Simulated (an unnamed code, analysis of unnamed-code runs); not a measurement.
**V_O (F centre) in SiO2 (P3_121), charge 0**

Wanted: the geometry of V_O (F centre) at charge 0 in SiO2 (P3_121), and the states that it brings. We take a cell of 72 host atoms with 1 O taken out.

Program: the unnamed code. Level of theory: plane-wave PAW DFT, PBEsol; relaxation and single points of a defect supercell. Results are calculated unless marked as measured.

### 1. Set-up

The cell holds 71 atoms: 24 Si and 47 O. Its edges and angles: a = 9.902 Å, b = 9.902 Å, c = 10.886 Å, α = 90.0°, β = 90.0°, γ = 120.0°. It derives from SiO2 (space group P3_121). Nearest the centre at fractional (0.294, 0.427, 0.560): Si12 at 1.62 Å, Si27 at 1.62 Å, O6 at 2.63 Å, O30 at 2.64 Å, O13 at 2.64 Å, O31 at 2.65 Å, O7 at 2.67 Å, O17 at 2.67 Å.

Coordinates:

```xyz
71
Lattice="9.9016 0.0000 0.0000 -4.9508 8.5751 0.0000 0.0000 0.0000 10.8859" Properties=species:S:1:pos:R:3 pbc="T T T"
Si    2.3304    0.0000    1.8143
Si   -1.1652    2.0182    3.6286
Si    1.3102    2.2693    0.0000
O     1.3835    1.1423    1.1654
O     3.2698    0.6270    2.9798
O     2.7729    2.5182    4.7941
O     0.2975    1.7693    4.2775
O    -1.0919    3.1452    2.4632
O     0.7944    3.6605    0.6489
Si    2.3304    0.0000    7.2573
Si   -1.1652    2.0182    9.0716
Si    1.3102    2.2693    5.4429
O     1.3835    1.1423    6.6084
O     3.2698    0.6270    8.4227
O     2.7729    2.5182   10.2370
O     0.2975    1.7693    9.7204
O    -1.0919    3.1452    7.9061
Si   -0.1450    4.2875    1.8143
Si   -3.6406    6.3057    3.6286
Si   -1.1652    6.5569    0.0000
O    -1.0919    5.4298    1.1654
O     0.7944    4.9146    2.9798
O     0.2975    6.8057    4.7941
O    -2.1779    6.0569    4.2775
O    -3.5673    7.4328    2.4632
O    -1.6810    7.9480    0.6489
Si   -0.1450    4.2875    7.2573
Si   -3.6406    6.3057    9.0716
Si   -1.1652    6.5569    5.4429
O    -1.0919    5.4298    6.6084
O     0.7944    4.9146    8.4227
O     0.2975    6.8057   10.2370
O    -2.1779    6.0569    9.7204
O    -3.5673    7.4328    7.9061
O    -1.6810    7.9480    6.0918
Si    7.2812    0.0000    1.8143
Si    3.7856    2.0182    3.6286
Si    6.2610    2.2693    0.0000
O     6.3344    1.1423    1.1654
O     8.2206    0.6270    2.9798
O     7.7237    2.5182    4.7941
O     5.2483    1.7693    4.2775
O     3.8590    3.1452    2.4632
O     5.7452    3.6605    0.6489
Si    7.2812    0.0000    7.2573
Si    3.7856    2.0182    9.0716
Si    6.2610    2.2693    5.4429
O     6.3344    1.1423    6.6084
O     8.2206    0.6270    8.4227
O     7.7237    2.5182   10.2370
O     5.2483    1.7693    9.7204
O     3.8590    3.1452    7.9061
O     5.7452    3.6605    6.0918
Si    4.8058    4.2875    1.8143
Si    1.3102    6.3057    3.6286
Si    3.7856    6.5569    0.0000
O     3.8590    5.4298    1.1654
O     5.7452    4.9146    2.9798
O     5.2483    6.8057    4.7941
O     2.7729    6.0569    4.2775
O     1.3835    7.4328    2.4632
O     3.2698    7.9480    0.6489
Si    4.8058    4.2875    7.2573
Si    1.3102    6.3057    9.0716
Si    3.7856    6.5569    5.4429
O     3.8590    5.4298    6.6084
O     5.7452    4.9146    8.4227
O     5.2483    6.8057   10.2370
O     2.7729    6.0569    9.7204
O     1.3835    7.4328    7.9061
O     3.2698    7.9480    6.0918
```

The host's dielectric constants go in as inputs: (2.48, 2.48, 2.52) for the electrons alone, (4.62, 4.62, 4.84) with the ions, computed on the host (DFPT, PBEsol).

The cell's shortest repeat is 9.9 Å.

### 2. Relaxation, PBEsol

Each atom starts 0.05 Å or so off its site in a random direction. Forces are taken at the zone centre alone.

The input, q0.relax_smeared/input.yaml:

```yaml
crystal:
  lattice:
    - [4.95081942, 0.0, 0.0]
    - [-2.47540971, 4.28753538, 0.0]
    - [0.0, 0.0, 5.4429398]
  atoms:
    - { symbol: Si, position: [0.4707135, 0.0, 0.33333333] }
    - { symbol: Si, position: [0.0, 0.4707135, 0.66666667] }
    - { symbol: Si, position: [0.5292865, 0.5292865, 0.0] }
    - { symbol: O, position: [0.4126695, 0.2664252, 0.2141206] }
    - { symbol: O, position: [0.7335748, 0.1462443, 0.54745393] }
    - { symbol: O, position: [0.8537557, 0.5873305, 0.88078727] }
    - { symbol: O, position: [0.2664252, 0.4126695, 0.7858794] }
    - { symbol: O, position: [0.1462443, 0.7335748, 0.45254607] }
    - { symbol: O, position: [0.5873305, 0.8537557, 0.11921273] }
  supercell: [2, 2, 2]
  defects: [{ vacancy: 17 }]
basis:
  ecutwfc: 420
  xc_grid: 2
hamiltonian:
  xc: pbesol
kpoints:
  mp_grid: { grid: [1, 1, 1] }
scf:
  occupations: { method: fermi_dirac, width: 0.01 }
  max_iter: 60
output:
  forces: true
  charged_corrections: { epsilon: [2.48, 2.48, 2.52], static_epsilon: [4.62, 4.62, 4.84] }
relax:
  f_tol: 0.01
  max_steps: 80
  random_displacement: { amplitude: 0.05, seed: 7 }
checkpoint:
  write: "../q0.relax_smeared.run"
  compress: false
  write_wavefunctions: true
  write_every: 100000
```

Started as:

```sh
dft run input.yaml --threads 4 --pin off --max-ram 7536MiB --backend cpu --events-out ev --progress --plain --runs-dir out
```

Numbers of over 12 decimals in the logs are rounded to 6 here.

The program printed:

```text
[... repeated set-up lines and file paths are left out, and long positions are rounded to six places ...]
Engine: dft, x86_64-unknown-linux-gnu
Pseudopotentials: kind: paw
Pseudopotential: Si, paw, valence charge 4, recommended cutoff 420 eV (normal), Si.paw
Pseudopotential: O, paw, valence charge 6, recommended cutoff 420 eV (normal), O.paw
Functional definition: PBEsol
  exchange = pbesol_x
  correlation = pbesol_c
Crystal: 71 atoms, lattice volume = 924.290 Å³
Basis set: ecut = 420 eV, 18049 PW (Γ), exchange–correlation on 144×144×150 points (8 copies of the dense FFT grid, shifted against one another)
Bands: 260, of which v1, the nominal top of the filled ones, is band 189 counted from 1 (188 counted from 0)
Symmetry: 1 space group operations
k-points: 1
Non-local potential: Si, projectors of the file, l = 0: 2, l = 1: 2, l = 2: 2
Non-local potential: O, projectors of the file, l = 0: 2, l = 1: 2, l = 2: 1
PAW form: soft (Blöchl's): semilocal exchange-correlation on the pseudo side does not see the compensation charge
PAW frozen core: Si, regenerated for the run's functional, and the local potential with it (the file was generated under x = pbe(κ = 0.804, μ = 0.219515), c = pbe(β = 0.066725))
PAW frozen core: O, regenerated for the run's functional, and the local potential with it (the file was generated under x = pbe(κ = 0.804, μ = 0.219515), c = pbe(β = 0.066725))
PAW one-centre angular grid: Si, 110 points (default); XC on 64 Gauss nodes
PAW one-centre angular grid: O, 110 points (default); XC on 64 Gauss nodes
Initial density: superposition of atomic densities (neutral atoms: chi_scale 0, normalization atom), corrected by the library's trained network
Initial wavefunctions: pseudopotential atomic-orbital guess
Functional: x = pbesol(κ = 0.804, μ = 0.123457), c = pbesol(β = 0.046)
SCF iter   1: F=—  HF=-41351.764469 eV  |F-HF|=—  |Δ(HF+E_count)|=         —  Δρ=1.21e-2  dr2=1.06e0  ethr=1.77e-3  ⟨swp⟩=6.0  Hψ=1255  notcnv=0  defer=42
preconditioner: auto → Resta (q_TF=auto, 2.351 Å⁻¹)  ε∞=3.1  [insulator: Δε(μ)=3.817 eV  Ē_g=16.386 eV  σ=0.010 eV  W_gap=1.00  n_scr=212 (ndim 8)  ℏωp=23.7 eV  f_vac=0.118  D(μ)=0.00/eV (n_scr^D=0)  ε∞_Penn≈3.1]
SCF iter   2: F=—  HF=-41351.465123 eV  |F-HF|=—  |Δ(HF+E_count)|=   2.99e-1  Δρ=1.81e-3  dr2=1.99e-2  ethr=2.81e-4  ⟨swp⟩=2.0  Hψ=448  notcnv=0  defer=64
SCF iter   3: F=—  HF=-41351.467079 eV  |F-HF|=—  |Δ(HF+E_count)|=   1.96e-3  Δρ=8.66e-4  dr2=7.69e-3  ethr=5.27e-6  ⟨swp⟩=2.0  Hψ=298  notcnv=0  defer=64
SCF iter   4: F=—  HF=-41351.468820 eV  |F-HF|=—  |Δ(HF+E_count)|=   1.74e-3  Δρ=4.11e-4  dr2=1.53e-3  ethr=2.03e-6  ⟨swp⟩=2.0  Hψ=298  notcnv=0  defer=64
SCF iter   5: F=—  HF=-41351.468297 eV  |F-HF|=—  |Δ(HF+E_count)|=   5.23e-4  Δρ=9.53e-5  dr2=1.06e-4  ethr=4.05e-7  ⟨swp⟩=2.0  Hψ=401  notcnv=0  defer=64
SCF iter   6: F=—  HF=-41351.468379 eV  |F-HF|=—  |Δ(HF+E_count)|=   8.22e-5  Δρ=2.30e-5  dr2=6.32e-6  ethr=2.81e-8  ⟨swp⟩=2.0  Hψ=338  notcnv=0  defer=64
SCF iter   7: F=-41351.468390 eV  HF=-41351.468391 eV  |F-HF|=1.82e-7  |Δ(HF+E_count)|=   1.14e-5  Δρ=1.30e-5  dr2=1.21e-6  ethr=6.61e-10  ⟨swp⟩=4.0  Hψ=784  notcnv=0
SCF 1 converged in 7 iterations: F = -41351.468390 eV  dr2 = 1.21e-6
  greatest PAW one-centre occupation: 0.865 electrons in one spin orbital (limit 2), on the O atom at site 29 (counted from 0), in its partial waves of l = 0
relax step   1: F+E_penalty+E_count = -41351.46839045 eV  Δ(F+E_penalty+E_count) = +0.000e0 eV  max|allowed force component| = 3.476e0 eV/Å  Δτ_max = 0.0000 Å  (7 SCF iters, dr2 threshold 2.50e-6 eV, accepted)
[... the SCF cycles and remarks between the steps are left out from here to the last step ...]
relax step   2: F+E_penalty+E_count = -41353.65110736 eV  Δ(F+E_penalty+E_count) = -2.183e0 eV  max|allowed force component| = 1.994e0 eV/Å  Δτ_max = 0.1945 Å  (6 SCF iters, dr2 threshold 1.00e-4 eV, accepted)
relax step   3: F+E_penalty+E_count = -41354.83947649 eV  Δ(F+E_penalty+E_count) = -1.188e0 eV  max|allowed force component| = 7.020e-1 eV/Å  Δτ_max = 0.2000 Å  (6 SCF iters, dr2 threshold 1.00e-4 eV, accepted)
relax step   4: F+E_penalty+E_count = -41355.09587555 eV  Δ(F+E_penalty+E_count) = -2.564e-1 eV  max|allowed force component| = 1.392e-1 eV/Å  Δτ_max = 0.2000 Å  (6 SCF iters, dr2 threshold 6.11e-5 eV, accepted)
relax step   5: F+E_penalty+E_count = -41355.11383351 eV  Δ(F+E_penalty+E_count) = -1.796e-2 eV  max|allowed force component| = 1.198e-1 eV/Å  Δτ_max = 0.0871 Å  (7 SCF iters, dr2 threshold 1.21e-6 eV, accepted)
relax step   6: F+E_penalty+E_count = -41355.11706206 eV  Δ(F+E_penalty+E_count) = -3.229e-3 eV  max|allowed force component| = 9.163e-2 eV/Å  Δτ_max = 0.0379 Å  (6 SCF iters, dr2 threshold 8.98e-7 eV, accepted)
relax step   7: F+E_penalty+E_count = -41355.11796327 eV  Δ(F+E_penalty+E_count) = -9.012e-4 eV  max|allowed force component| = 1.565e-2 eV/Å  Δτ_max = 0.0129 Å  (4 SCF iters, dr2 threshold 4.91e-6 eV, accepted)
SCF iter   1: F=—  HF=-41355.119029 eV  |F-HF|=—  |Δ(HF+E_count)|=         —  Δρ=2.98e-4  dr2=5.63e-4  ethr=1.46e-6  ⟨swp⟩=5.0  Hψ=619  notcnv=0  defer=67
SCF iter   2: F=—  HF=-41355.118914 eV  |F-HF|=—  |Δ(HF+E_count)|=   1.14e-4  Δρ=1.57e-4  dr2=1.49e-4  ethr=1.49e-7  ⟨swp⟩=2.0  Hψ=394  notcnv=0  defer=67
SCF iter   3: F=—  HF=-41355.118876 eV  |F-HF|=—  |Δ(HF+E_count)|=   3.88e-5  Δρ=3.76e-5  dr2=8.69e-6  ethr=3.95e-8  ⟨swp⟩=2.0  Hψ=340  notcnv=0  defer=67
SCF iter   4: F=—  HF=-41355.118063 eV  |F-HF|=—  |Δ(HF+E_count)|=   8.13e-4  Δρ=1.12e-5  dr2=7.17e-7  ethr=2.30e-9  ⟨swp⟩=2.0  Hψ=379  notcnv=0  defer=67
SCF iter   5: F=-41355.118063 eV  HF=-41355.118063 eV  |F-HF|=9.58e-9  |Δ(HF+E_count)|=   1.95e-7  Δρ=2.58e-6  dr2=5.99e-8  ethr=2.65e-11  ⟨swp⟩=4.0  Hψ=785  notcnv=0
SCF 8 converged in 5 iterations: F = -41355.118063 eV  dr2 = 5.99e-8
relax step   8: F+E_penalty+E_count = -41355.11806280 eV  Δ(F+E_penalty+E_count) = -9.953e-5 eV  max|allowed force component| = 3.896e-3 eV/Å  Δτ_max = 0.0054 Å  (5 SCF iters, accepted)
NSCF: frozen V_eff on 1 k-points
the band table was solved once a step of the walk had ended and its energy, with any forces and stress, was formed, with the checks that follow a solve (1235 applications of the Hamiltonian). They found nothing against the state; [...]
SCF converged after 5 iterations
Free energy (F): -41355.118063 eV
Harris-Foulkes:  -41355.118063 eV  (|F-HF|=9.58e-9)
Internal energy: -41355.118063 eV  (E = F + TS)
E sigma→0 (E₀):  -41355.118063 eV
Fermi energy:    5.313984 eV
--- Per-component energies (eV) ---
  E_band       = -1718.150898
  E_kinetic    = 9435.201291
  E_local      = -23530.796847  (includes V_loc(G=0)·N_el)
  E_nonlocal   = 2854.463189
  E_hartree    = 8435.642120
  E_xc         = -4760.574687
  E_vxc        = -5549.742600  (∫ρ·V_xc dr)
  E_paw        = -19187.245422  (= ΣΔE_a)
  E_vpaw       = -1798.675147  (= ΣTr[D̂ρ^β])
  E_aug_tail   = 0.121889  (compensation charges beyond the density's cutoff)
  E_ewald      = -14604.345583
  E_core_change = 2.415987  (= ΣΔE_core)
  E_smearing   = -0.000000  (= −TS)
  E_closure    = -0.000000  (closes the sum)
  Σ components = -41355.118063   (vs F -41355.118063, Δ=0.00e0)
--- Forces (eV/Å), atoms counted from 1 ---
  atom   1  Si    -0.00020448     0.00013315     0.00048815
  atom   2  Si     0.00318005    -0.00097722     0.00364128
  [... 3 atoms left out ...]
  atom   6  O      0.00226723    -0.00136809    -0.00273462
  atom   7  O     -0.00024233    -0.00189203    -0.00213536
  [... 4 atoms left out ...]
  atom  12  Si    -0.00008313     0.00019643    -0.00120904
  atom  13  O     -0.00001997    -0.00321384    -0.00119919
  [... 3 atoms left out ...]
  atom  17  O     -0.00176033     0.00080095     0.00124335
  [... 4 atoms left out ...]
  atom  22  O     -0.00084293     0.00007439    -0.00177639
  [... 4 atoms left out ...]
  atom  27  Si    -0.00016164     0.00120555     0.00132088
  [... 2 atoms left out ...]
  atom  30  O     -0.00219163     0.00178328    -0.00106869
  atom  31  O      0.00077164     0.00360615     0.00389551
  [... 9 atoms left out ...]
  atom  41  O     -0.00051539    -0.00005482    -0.00225182
  [... 30 atoms left out ...]
  max |Σ_I F_I| component: 1.80e-5 eV/Å
--- Band table (eV) ---
  k-point 0: bands = ["-17.0371", "-16.6140", "-16.5967", "-16.5648", [... 252 left out ...] "13.6485", "13.7835", "13.8103", "13.8572"]
--- Relaxed structure (8 steps of the walk, 8 accepted, 0 SCFs on fresh bases) ---
  F+E_penalty+E_count = -41355.11806280 eV   max|allowed force component| = 3.896e-3 eV/Å
  atoms:
    - { symbol: Si, position: [0.234899, -0.004048, 0.167958] }
    - { symbol: Si, position: [-0.002949, 0.239032, 0.337346] }
    [... 3 atoms left out ...]
    - { symbol: O, position: [0.422142, 0.320042, 0.439589] }
    - { symbol: O, position: [0.125928, 0.220289, 0.414369] }
    [... 4 atoms left out ...]
    - { symbol: Si, position: [0.264275, 0.279284, 0.517274] }
    - { symbol: O, position: [0.220820, 0.128933, 0.604208] }
    [... 3 atoms left out ...]
    - { symbol: O, position: [0.080263, 0.359055, 0.718871] }
    [... 4 atoms left out ...]
    - { symbol: O, position: [0.372869, 0.579327, 0.272491] }
    [... 4 atoms left out ...]
    - { symbol: Si, position: [0.247614, 0.468514, 0.650145] }
    [... 2 atoms left out ...]
    - { symbol: O, position: [0.225983, 0.598270, 0.574907] }
    - { symbol: O, position: [0.379123, 0.559339, 0.757529] }
    [... 9 atoms left out ...]
    - { symbol: O, position: [0.908303, 0.294250, 0.431349] }
    [... 30 atoms left out ...]
```

The job ended after 22 s (4 threads of Intel Xeon Platinum 8488C (Sapphire Rapids), shared host; peak memory 1.1 GiB; 80 s of CPU time).

Step by step:

```tsv
step	energy less that of the first step (eV)	largest force component (eV/Å)
1	0.0000	3.4763
2	-2.1827	1.9939
3	-3.3711	0.7020
4	-3.6275	0.1392
5	-3.6454	0.1198
6	-3.6487	0.0916
7	-3.6496	0.0156
8	-3.6497	0.0039
```

The atoms that moved most (Å, from the sites as typed, ahead of the random displacement, the mean shift of all atoms taken out):

```tsv
atom	dx	dy	dz	length
O30	0.365	-0.296	-0.350	0.586
Si27	0.275	-0.266	-0.179	0.423
O35	0.038	-0.273	0.182	0.330
O7	-0.144	0.123	0.234	0.301
O6	-0.180	0.230	-0.008	0.292
O31	0.188	-0.114	-0.176	0.282
O42	-0.223	0.017	0.138	0.262
Si12	-0.079	0.129	0.189	0.242
```

The largest force component ends at 0.0039 eV/Å, within the tolerance of 0.01 eV/Å. The energy fell by 3.65 eV, counted from the randomly displaced start.

Neighbours of the ideal centre at the end:

```tsv
atom	distance (Å)
Si27	1.240
Si12	1.417
O30	2.120
O6	2.406
O31	2.443
O7	2.459
O17	2.550
O13	2.708
```

Among the atoms that came to bonding distance: Si12–Si27 2.44 Å (from 3.08).

(Part 1 of 2 ends here.)

[Logs are printed without paths, hosts, clocks, repeated set-up lines and the standing remarks that a program may print on its own settings, such as how far it seeks lower states.]

[Hosts, paths, dates, database ids (printed as entryN), source tags and the programs' standing remarks are cut or masked in the printed files.]

[A defect's name tells the site on which it was built; relaxed atoms can leave that site.]

[For some hosts the program warned that the k-mesh of the response run may be too coarse for force constants and the static dielectric constant; such warnings are not shown here.]
